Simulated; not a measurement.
## Charge state +1 of V_Cl in ThCl4 (I4_1/amd)

Aim: the structure, spin and electronic states of V_Cl in ThCl4 (I4_1/amd) with charge +1. The model is a cell of 80 host atoms with 1 Cl taken out.

Calculated with an electronic-structure code; plane-wave PAW DFT, PBEsol; relaxation and single points of a defect supercell at fixed charge in a uniform background.

### Step 1. Starting point

The cell holds 79 atoms: 16 Th and 63 Cl. Its edges and angles: a = 14.105 Å, b = 14.105 Å, c = 14.105 Å, α = 106.4°, β = 106.4°, γ = 115.8°. It derives from ThCl4 (space group I4_1/amd). Nearest the centre at fractional (0.621, 0.463, 0.657): Th71 at 2.71 Å, Th70 at 2.89 Å, Cl58 at 3.13 Å, Cl75 at 3.16 Å, Cl54 at 3.46 Å, Cl57 at 3.46 Å, Cl10 at 3.61 Å, Cl14 at 3.61 Å. The cell carries charge +1.

As a file:

```xyz
79
Lattice="-8.4479 8.4479 7.4973 8.4479 -8.4479 7.4973 8.4479 8.4479 -7.4973" Properties=species:S:1:pos:R:3 pbc="T T T"
Th    0.0000    4.2239    1.8743
Th    0.0000    0.0000    0.0000
Cl    4.2239   -1.5671    3.2005
Cl    1.5671    0.0000    5.0748
Cl    2.6568    0.0000    0.5482
Cl    0.0000    1.5671    2.4225
Cl    4.2239    2.6568   -1.3261
Cl    5.7911    0.0000    0.5482
Cl    4.2239    1.5671    3.2005
Cl    2.6568    4.2239    1.3261
Th    4.2239    8.4479   -1.8743
Th    4.2239    4.2239   -3.7487
Cl    8.4479    2.6568   -0.5482
Cl    5.7911    4.2239    1.3261
Cl    6.8807    4.2239   -3.2005
Cl    4.2239    5.7911   -1.3261
Cl    8.4479    6.8807   -5.0748
Cl   10.0150    4.2239   -3.2005
Cl    8.4479    5.7911   -0.5482
Cl    6.8807    8.4479   -2.4225
Th    4.2239    0.0000    5.6230
Th    4.2239   -4.2239    3.7487
Cl    8.4479   -5.7911    6.9491
Cl    5.7911   -4.2239    8.8235
Cl    6.8807   -4.2239    4.2969
Cl    4.2239   -2.6568    6.1712
Cl    8.4479   -1.5671    2.4225
Cl   10.0150   -4.2239    4.2969
Cl    8.4479   -2.6568    6.9491
Cl    6.8807    0.0000    5.0748
Th    8.4479    4.2239    1.8743
Th    8.4479    0.0000    0.0000
Cl   12.6718   -1.5671    3.2005
Cl   10.0150    0.0000    5.0748
Cl   11.1046    0.0000    0.5482
Cl    8.4479    1.5671    2.4225
Cl   12.6718    2.6568   -1.3261
Cl   14.2389    0.0000    0.5482
Cl   12.6718    1.5671    3.2005
Cl   11.1046    4.2239    1.3261
Th   -4.2239    8.4479    5.6230
Th   -4.2239    4.2239    3.7487
Cl    0.0000    2.6568    6.9491
Cl   -2.6568    4.2239    8.8235
Cl   -1.5671    4.2239    4.2969
Cl   -4.2239    5.7911    6.1712
Cl    0.0000    6.8807    2.4225
Cl    1.5671    4.2239    4.2969
Cl    0.0000    5.7911    6.9491
Cl   -1.5671    8.4479    5.0748
Th    0.0000   12.6718    1.8743
Th    0.0000    8.4479    0.0000
Cl    1.5671    8.4479    5.0748
Cl    2.6568    8.4479    0.5482
Cl    0.0000   10.0150    2.4225
Cl    4.2239   11.1046   -1.3261
Cl    5.7911    8.4479    0.5482
Cl    4.2239   10.0150    3.2005
Cl    2.6568   12.6718    1.3261
Th    0.0000    4.2239    9.3717
Th    0.0000    0.0000    7.4973
Cl    4.2239   -1.5671   10.6978
Cl    1.5671    0.0000   12.5721
Cl    2.6568    0.0000    8.0455
Cl    0.0000    1.5671    9.9199
Cl    4.2239    2.6568    6.1712
Cl    5.7911    0.0000    8.0455
Cl    4.2239    1.5671   10.6978
Cl    2.6568    4.2239    8.8235
Th    4.2239    8.4479    5.6230
Th    4.2239    4.2239    3.7487
Cl    8.4479    2.6568    6.9491
Cl    5.7911    4.2239    8.8235
Cl    6.8807    4.2239    4.2969
Cl    4.2239    5.7911    6.1712
Cl    8.4479    6.8807    2.4225
Cl   10.0150    4.2239    4.2969
Cl    8.4479    5.7911    6.9491
Cl    6.8807    8.4479    5.0748
```

The host's dielectric constants go in as inputs: (4.05, 4.05, 3.65) for the electrons alone, (11.69, 11.69, 6.61) with the ions, from a response run on this crystal (DFPT, PBEsol) at that run's own cell.

The cell's shortest repeat is 14.1 Å.

### Step 2. Relaxation, PBEsol

Random displacements of about 0.05 Å break the site symmetry at the start, so that the relaxation can reach a distorted minimum if there is one. Forces are taken at the zone centre alone. The cell holds 1 electron fewer than the neutral one, with a uniform background that keeps it neutral on the whole.

File qp1.relax/input.yaml:

```yaml
crystal:
  lattice:
    - [-4.22392626, 4.22392626, 3.74866518]
    - [4.22392626, -4.22392626, 3.74866518]
    - [4.22392626, 4.22392626, -3.74866518]
  atoms:
    - { symbol: Th, position: [0.75, 0.25, 0.5] }
    - { symbol: Th, position: [0.0, 0.0, 0.0] }
    - { symbol: Cl, position: [0.241373, 0.92688, 0.314493] }
    - { symbol: Cl, position: [0.67688, 0.862387, 0.185507] }
    - { symbol: Cl, position: [0.07312, 0.387613, 0.314493] }
    - { symbol: Cl, position: [0.508627, 0.32312, 0.185507] }
    - { symbol: Cl, position: [0.137613, 0.32312, 0.814493] }
    - { symbol: Cl, position: [0.07312, 0.758627, 0.685507] }
    - { symbol: Cl, position: [0.612387, 0.92688, 0.685507] }
    - { symbol: Cl, position: [0.67688, 0.491373, 0.814493] }
  supercell: [2, 2, 2]
  defects: [{ vacancy: 52 }]
total_charge: 1
basis:
  ecutwfc: 420
  xc_grid: 2
hamiltonian:
  xc: pbesol
  pseudopotentials: { kind: paw, paw: { folder: soft_1 }, xc_functional: pbe }
kpoints:
  mp_grid: { grid: [1, 1, 1] }
scf:
  occupations: { method: fixed }
  max_iter: 80
output:
  forces: true
  charged_corrections:
    epsilon: [4.05, 4.05, 3.65]
    static_epsilon: [11.69, 11.69, 6.61]
    defect_position: [0.620686, 0.46344, 0.657247]
relax:
  f_tol: 0.02
  max_steps: 60
  random_displacement: { amplitude: 0.05, seed: 6109 }
checkpoint:
  write: "../qp1.relax.run"
  compress: false
  write_wavefunctions: true
  write_every: 100000
```

On the command line:

```sh
dft run input.yaml --threads 4 --pin off --max-ram 17899MiB --backend cpu --events-out ev --progress --plain --runs-dir out
```

Numbers of over 12 decimals in the logs are rounded to 6 here.

Output:

```text
[... repeated set-up lines and file paths are left out, and long positions are rounded to six places ...]
Engine: dft, aarch64-unknown-linux-gnu
Pseudopotentials: kind: paw
Pseudopotential: Th, paw, valence charge 12, recommended cutoff 420 eV (normal), soft_1/Th.paw
Pseudopotential: Cl, paw, valence charge 7, recommended cutoff 420 eV (normal), soft_1/Cl.paw
Functional definition: PBEsol
  exchange = pbesol_x
  correlation = pbesol_c
Crystal: 79 atoms, lattice volume = 2140.224 Å³
Basis set: ecut = 420 eV, 41909 PW (Γ), exchange–correlation on 192×192×192 points (8 copies of the dense FFT grid, shifted against one another)
Bands: 395, of which v1, the nominal top of the filled ones, is band 316 counted from 1 (315 counted from 0)
Symmetry: 1 space group operations
k-points: 1
Non-local potential: Th, projectors of the file, l = 0: 3, l = 1: 2, l = 2: 2, l = 3: 3
Non-local potential: Cl, projectors of the file, l = 0: 2, l = 1: 2, l = 2: 1
PAW form: soft (Blöchl's): semilocal exchange-correlation on the pseudo side does not see the compensation charge
PAW frozen core: Th, regenerated for the run's functional, and the local potential with it (the file was generated under x = pbe(κ = 0.804, μ = 0.219515), c = pbe(β = 0.066725))
PAW frozen core: Cl, regenerated for the run's functional, and the local potential with it (the file was generated under x = pbe(κ = 0.804, μ = 0.219515), c = pbe(β = 0.066725))
PAW one-centre angular grid: Th, 590 points (default); XC on 64 Gauss nodes
PAW one-centre angular grid: Cl, 110 points (default); XC on 64 Gauss nodes
Initial density: superposition of atomic densities (chi_scale 0.1, normalization cell, long waves kept (reshape's long-wave potential 0.11 eV rms))
Initial wavefunctions: pseudopotential atomic-orbital guess
Functional: x = pbesol(κ = 0.804, μ = 0.123457), c = pbesol(β = 0.046)
SCF iter   1: F=—  HF=-276047.424907 eV  |F-HF|=—  |Δ(HF+E_count)|=         —  Δρ=7.82e-2  dr2=4.28e2  ethr=3.10e-3  ⟨swp⟩=4.0  Hψ=1266  notcnv=0  defer=70
preconditioner: auto → Resta (q_TF=auto, 2.226 Å⁻¹)  ε∞=6.8  [insulator: Δε(μ)=0.575 eV  Ē_g=8.160 eV  n_scr=364 (ndim 8)  ℏωp=19.7 eV  f_vac=0.018  ε∞_Penn≈6.8]
SCF iter   2: F=—  HF=-276000.302318 eV  |F-HF|=—  |Δ(HF+E_count)|=    4.71e1  Δρ=2.78e-2  dr2=2.54e1  ethr=3.10e-3  ⟨swp⟩=15.0  Hψ=1893  notcnv=0  defer=76
SCF iter   3: F=—  HF=-275994.465376 eV  |F-HF|=—  |Δ(HF+E_count)|=    5.84e0  Δρ=1.46e-2  dr2=7.04e0  ethr=3.10e-3  ⟨swp⟩=9.0  Hψ=966  notcnv=0  defer=76
SCF iter   4: F=—  HF=-275993.266379 eV  |F-HF|=—  |Δ(HF+E_count)|=    1.20e0  Δρ=5.28e-3  dr2=1.75e0  ethr=1.11e-3  ⟨swp⟩=6.0  Hψ=763  notcnv=0  defer=75
SCF iter   5: F=—  HF=-275992.974037 eV  |F-HF|=—  |Δ(HF+E_count)|=   2.92e-1  Δρ=1.94e-3  dr2=2.10e-1  ethr=2.77e-4  ⟨swp⟩=7.0  Hψ=1169  notcnv=0  defer=75
SCF iter   6: F=—  HF=-275992.954573 eV  |F-HF|=—  |Δ(HF+E_count)|=   1.95e-2  Δρ=5.42e-4  dr2=1.28e-2  ethr=3.32e-5  ⟨swp⟩=5.0  Hψ=518  notcnv=0  defer=77
SCF iter   7: F=—  HF=-275992.964821 eV  |F-HF|=—  |Δ(HF+E_count)|=   1.02e-2  Δρ=2.82e-4  dr2=3.60e-3  ethr=2.02e-6  ⟨swp⟩=5.0  Hψ=645  notcnv=0  defer=77
SCF iter   8: F=—  HF=-275992.965253 eV  |F-HF|=—  |Δ(HF+E_count)|=   4.32e-4  Δρ=9.64e-5  dr2=5.94e-4  ethr=5.69e-7  ⟨swp⟩=5.0  Hψ=589  notcnv=0  defer=77
SCF iter   9: F=—  HF=-275992.965669 eV  |F-HF|=—  |Δ(HF+E_count)|=   4.16e-4  Δρ=3.02e-5  dr2=7.73e-5  ethr=9.40e-8  ⟨swp⟩=5.0  Hψ=627  notcnv=0  defer=77
SCF iter  10: F=—  HF=-275992.965734 eV  |F-HF|=—  |Δ(HF+E_count)|=   6.47e-5  Δρ=1.33e-5  dr2=1.15e-5  ethr=1.22e-8  ⟨swp⟩=2.0  Hψ=622  notcnv=0  defer=77
SCF iter  11: F=-275992.965741 eV  HF=-275992.965741 eV  |F-HF|=2.64e-7  |Δ(HF+E_count)|=   6.89e-6  Δρ=4.48e-6  dr2=9.65e-7  ethr=1.58e-9  ⟨swp⟩=4.0  Hψ=1220  notcnv=0
SCF 1 converged in 11 iterations: F = -275992.965741 eV  dr2 = 9.65e-7
  greatest PAW one-centre occupation: 0.980 electrons in one spin orbital (limit 2), on the Th atom at site 0 (counted from 0), in its partial waves of l = 0
relax step   1: F+E_penalty+E_count = -275992.96574105 eV  Δ(F+E_penalty+E_count) = +0.000e0 eV  max|allowed force component| = 1.666e0 eV/Å  Δτ_max = 0.0000 Å  (11 SCF iters, dr2 threshold 1.00e-5 eV, accepted)
[... the SCF cycles and remarks between the steps are left out from here to the last step ...]
relax step   2: F+E_penalty+E_count = -275993.98309769 eV  Δ(F+E_penalty+E_count) = -1.017e0 eV  max|allowed force component| = 6.922e-1 eV/Å  Δτ_max = 0.1947 Å  (7 SCF iters, dr2 threshold 1.00e-4 eV, accepted)
relax step   3: F+E_penalty+E_count = -275994.25147063 eV  Δ(F+E_penalty+E_count) = -2.684e-1 eV  max|allowed force component| = 3.908e-1 eV/Å  Δτ_max = 0.1978 Å  (5 SCF iters, dr2 threshold 2.99e-5 eV, accepted)
relax step   4: F+E_penalty+E_count = -275994.35716373 eV  Δ(F+E_penalty+E_count) = -1.057e-1 eV  max|allowed force component| = 1.879e-1 eV/Å  Δτ_max = 0.1949 Å  (5 SCF iters, dr2 threshold 2.64e-5 eV, accepted)
relax step   5: F+E_penalty+E_count = -275994.40574737 eV  Δ(F+E_penalty+E_count) = -4.858e-2 eV  max|allowed force component| = 6.172e-2 eV/Å  Δτ_max = 0.2000 Å  (6 SCF iters, dr2 threshold 8.15e-6 eV, accepted)
relax step   6: F+E_penalty+E_count = -275994.42651104 eV  Δ(F+E_penalty+E_count) = -2.076e-2 eV  max|allowed force component| = 4.750e-2 eV/Å  Δτ_max = 0.2000 Å  (7 SCF iters, dr2 threshold 4.11e-7 eV, accepted)
relax step   7: F+E_penalty+E_count = -275994.43010077 eV  Δ(F+E_penalty+E_count) = -3.590e-3 eV  max|allowed force component| = 8.213e-3 eV/Å  Δτ_max = 0.0953 Å  (7 SCF iters, accepted)
relax step   8: F+E_penalty+E_count = -275994.43062334 eV  Δ(F+E_penalty+E_count) = -5.226e-4 eV  max|allowed force component| = 1.836e-2 eV/Å  Δτ_max = 0.0592 Å  (7 SCF iters, accepted)
SCF iter   1: F=—  HF=-275994.430959 eV  |F-HF|=—  |Δ(HF+E_count)|=         —  Δρ=1.98e-4  dr2=7.65e-4  ethr=1.45e-6  ⟨swp⟩=8.0  Hψ=1087  notcnv=0  defer=77
SCF iter   2: F=—  HF=-275994.430841 eV  |F-HF|=—  |Δ(HF+E_count)|=   1.19e-4  Δρ=1.03e-4  dr2=1.99e-4  ethr=1.21e-7  ⟨swp⟩=2.0  Hψ=615  notcnv=0  defer=76
SCF iter   3: F=—  HF=-275994.430828 eV  |F-HF|=—  |Δ(HF+E_count)|=   1.22e-5  Δρ=1.85e-5  dr2=1.08e-5  ethr=3.15e-8  ⟨swp⟩=3.0  Hψ=647  notcnv=0  defer=76
SCF iter   4: F=—  HF=-275994.430581 eV  |F-HF|=—  |Δ(HF+E_count)|=   2.47e-4  Δρ=6.98e-6  dr2=1.70e-6  ethr=1.71e-9  ⟨swp⟩=2.0  Hψ=647  notcnv=0  defer=73
SCF iter   5: F=—  HF=-275994.430581 eV  |F-HF|=—  |Δ(HF+E_count)|=   4.95e-8  Δρ=2.35e-6  dr2=2.02e-7  ethr=2.68e-10  ⟨swp⟩=2.0  Hψ=663  notcnv=0  defer=73
SCF iter   6: F=-275994.430582 eV  HF=-275994.430582 eV  |F-HF|=1.79e-8  |Δ(HF+E_count)|=   1.95e-7  Δρ=1.31e-6  dr2=6.76e-8  ethr=1.58e-11  ⟨swp⟩=4.0  Hψ=1331  notcnv=0
SCF 9 converged in 6 iterations: F = -275994.430582 eV  dr2 = 6.76e-8
relax step   9: F+E_penalty+E_count = -275994.43058162 eV  Δ(F+E_penalty+E_count) = +4.172e-5 eV  max|allowed force component| = 8.922e-3 eV/Å  Δτ_max = 0.0264 Å  (6 SCF iters, accepted)
NSCF: frozen V_eff on 1 k-points
the band table was solved once a step of the walk had ended and its energy, with any forces and stress, was formed, with the checks that follow a solve (1864 applications of the Hamiltonian). They found nothing against the state; [...]
SCF converged after 6 iterations
Free energy (F): -275994.430582 eV
Harris-Foulkes:  -275994.430582 eV  (|F-HF|=1.79e-8)
Internal energy: -275994.430582 eV  (E = F + TS)
E sigma→0 (E₀):  -275994.430582 eV
Fermi energy:    4.062525 eV
--- Per-component energies (eV) ---
  E_band       = -2538.798037
  E_kinetic    = 13158.246073
  E_local      = -25010.884097  (includes V_loc(G=0)·N_el)
  E_nonlocal   = 4403.443319
  E_hartree    = 8021.910770
  E_xc         = -16187.523184
  E_vxc        = -10155.159020  (∫ρ·V_xc dr)
  E_paw        = -227188.152961  (= ΣΔE_a)
  E_vpaw       = -978.276284  (= ΣTr[D̂ρ^β])
  E_aug_tail   = 0.006955  (compensation charges beyond the density's cutoff)
  E_ewald      = -33198.612394
  E_core_change = 7.134937  (= ΣΔE_core)
  E_smearing   = -0.000000  (= −TS)
  E_closure    = 0.000000  (closes the sum)
  E_deformation_potential = 12.131679  (in the stress; not in F)
  Σ components = -275994.430582   (vs F -275994.430582, Δ=0.00e0)
--- Forces (eV/Å), atoms counted from 1 ---
  atom   1  Th    -0.00272542    -0.00344028    -0.00160301
  atom   2  Th     0.00783577     0.00148148     0.00295500
  [... 7 atoms left out ...]
  atom  10  Cl    -0.00160162     0.00161379     0.00174070
  [... 3 atoms left out ...]
  atom  14  Cl    -0.00010312     0.00144008     0.00247396
  [... 38 atoms left out ...]
  atom  53  Cl     0.00155912    -0.00359523    -0.00125564
  atom  54  Cl    -0.00199210    -0.00339464     0.00423768
  [... 2 atoms left out ...]
  atom  57  Cl    -0.00074929    -0.00380614     0.00012612
  atom  58  Cl     0.00007471     0.00082580    -0.00565235
  [... 11 atoms left out ...]
  atom  70  Th    -0.00087188    -0.00160868     0.00186752
  atom  71  Th     0.00075199    -0.00727952     0.00255450
  [... 3 atoms left out ...]
  atom  75  Cl    -0.00207961     0.00096117     0.00162855
  [... 3 atoms left out ...]
  atom  79  Cl     0.00006354     0.00076111     0.00011576
  max |Σ_I F_I| component: 1.42e-4 eV/Å
--- Charged-cell corrections in eV (Makov–Payne, q = +1.000 e, ε = [11.690, 11.690, 6.610]) ---
  F (periodic)     = -275994.430582  (uncorrected; the corrections below are reported, never added to it)
  E_corr1          = +0.166913  (monopole, q²α_M/2ε̄L, of the cell on which ε is isotropic)
  F Makov-Payne    = -275994.263668  (F + E_corr1; no measured alignment; for a localised charge, not one spread in a band: unchecked)
  no potential alignment in this run, which stands beside a crystal: run the host's input off dft write-host-input, and read the two finished runs by dft place-levels (neither reads a slab, a wire or a sheet, whose cell leaves a vacuum)
--- Band table (eV) ---
  k-point 0: bands = ["-34.1659", "-34.0871", "-33.9989", "-33.9713", [... 387 left out ...] "8.2945", "8.2978", "8.3019", "8.3065"]
--- Relaxed structure (9 steps of the walk, 9 accepted, 0 SCFs on fresh bases) ---
  F+E_penalty+E_count = -275994.43058162 eV   max|allowed force component| = 8.922e-3 eV/Å
  atoms:
    - { symbol: Th, position: [0.374146, 0.122321, 0.247218] }
    - { symbol: Th, position: [0.001525, 0.004217, 0.001720] }
    [... 7 atoms left out ...]
    - { symbol: Cl, position: [0.334819, 0.236709, 0.410764] }
    [... 3 atoms left out ...]
    - { symbol: Cl, position: [0.336814, 0.424098, 0.599518] }
    [... 38 atoms left out ...]
    - { symbol: Cl, position: [0.853047, 0.442528, 0.602987] }
    - { symbol: Cl, position: [0.536645, 0.197998, 0.654168] }
    [... 2 atoms left out ...]
    - { symbol: Cl, position: [0.535922, 0.382514, 0.838038] }
    - { symbol: Cl, position: [0.811620, 0.477057, 0.835211] }
    [... 11 atoms left out ...]
    - { symbol: Th, position: [0.913939, 0.647240, 0.766851] }
    - { symbol: Th, position: [0.465071, 0.481465, 0.483341] }
    [... 3 atoms left out ...]
    - { symbol: Cl, position: [0.704092, 0.589965, 0.614373] }
    [... 3 atoms left out ...]
    - { symbol: Cl, position: [0.852152, 0.750124, 0.909683] }
```

Run time: 2.3 min. Hardware: 4 threads of Arm Neoverse V2, shared host; peak memory 2.7 GiB; 8.7 min of CPU time.

The steps of the relaxation:

```
step  energy less that of the first step (eV)  largest force component (eV/Å)
   1                                   0.0000                          1.6659
   2                                  -1.0174                          0.6922
   3                                  -1.2857                          0.3908
   4                                  -1.3914                          0.1878
   5                                  -1.4400                          0.0617
   6                                  -1.4608                          0.0475
   7                                  -1.4644                          0.0082
   8                                  -1.4649                          0.0184
   9                                  -1.4648                          0.0089
```

The atoms that moved most (Å, from the sites as typed, ahead of the random displacement):

```
atom      dx      dy      dz  length
Cl75   0.002   0.364  -1.077   1.137
Th70   0.001   0.284   0.331   0.436
Th71  -0.002  -0.278  -0.277   0.393
Cl37  -0.011   0.211   0.128   0.247
Cl58   0.006  -0.132   0.198   0.238
 Cl9   0.003  -0.193  -0.107   0.221
Cl74  -0.050  -0.170  -0.095   0.201
Cl48   0.047  -0.153  -0.094   0.186
```

The largest force component ends at 0.0089 eV/Å, within the tolerance of 0.02 eV/Å. The energy fell by 1.46 eV, counted from the randomly displaced start.

The atoms nearest to the centre after the run:

```
atom  distance (Å)
Cl75         2.030
Th71         2.949
Cl58         3.008
Th70         3.319
Cl57         3.379
Cl54         3.383
Cl14         3.602
Cl10         3.626
Cl79         3.674
Cl53         3.680
```

[end of part 1 of 2]

[Logs are printed without paths, hosts, clocks, repeated set-up lines and the standing remarks that a program may print on its own settings, such as how far it seeks lower states.]

[Hosts, paths, dates, database ids (printed as entryN), source tags and the programs' standing remarks are cut or masked in the printed files.]

[A defect's name tells the site on which it was built; relaxed atoms can leave that site.]

[For some hosts the program warned that the k-mesh of the response run may be too coarse for force constants and the static dielectric constant; such warnings are not shown here.]
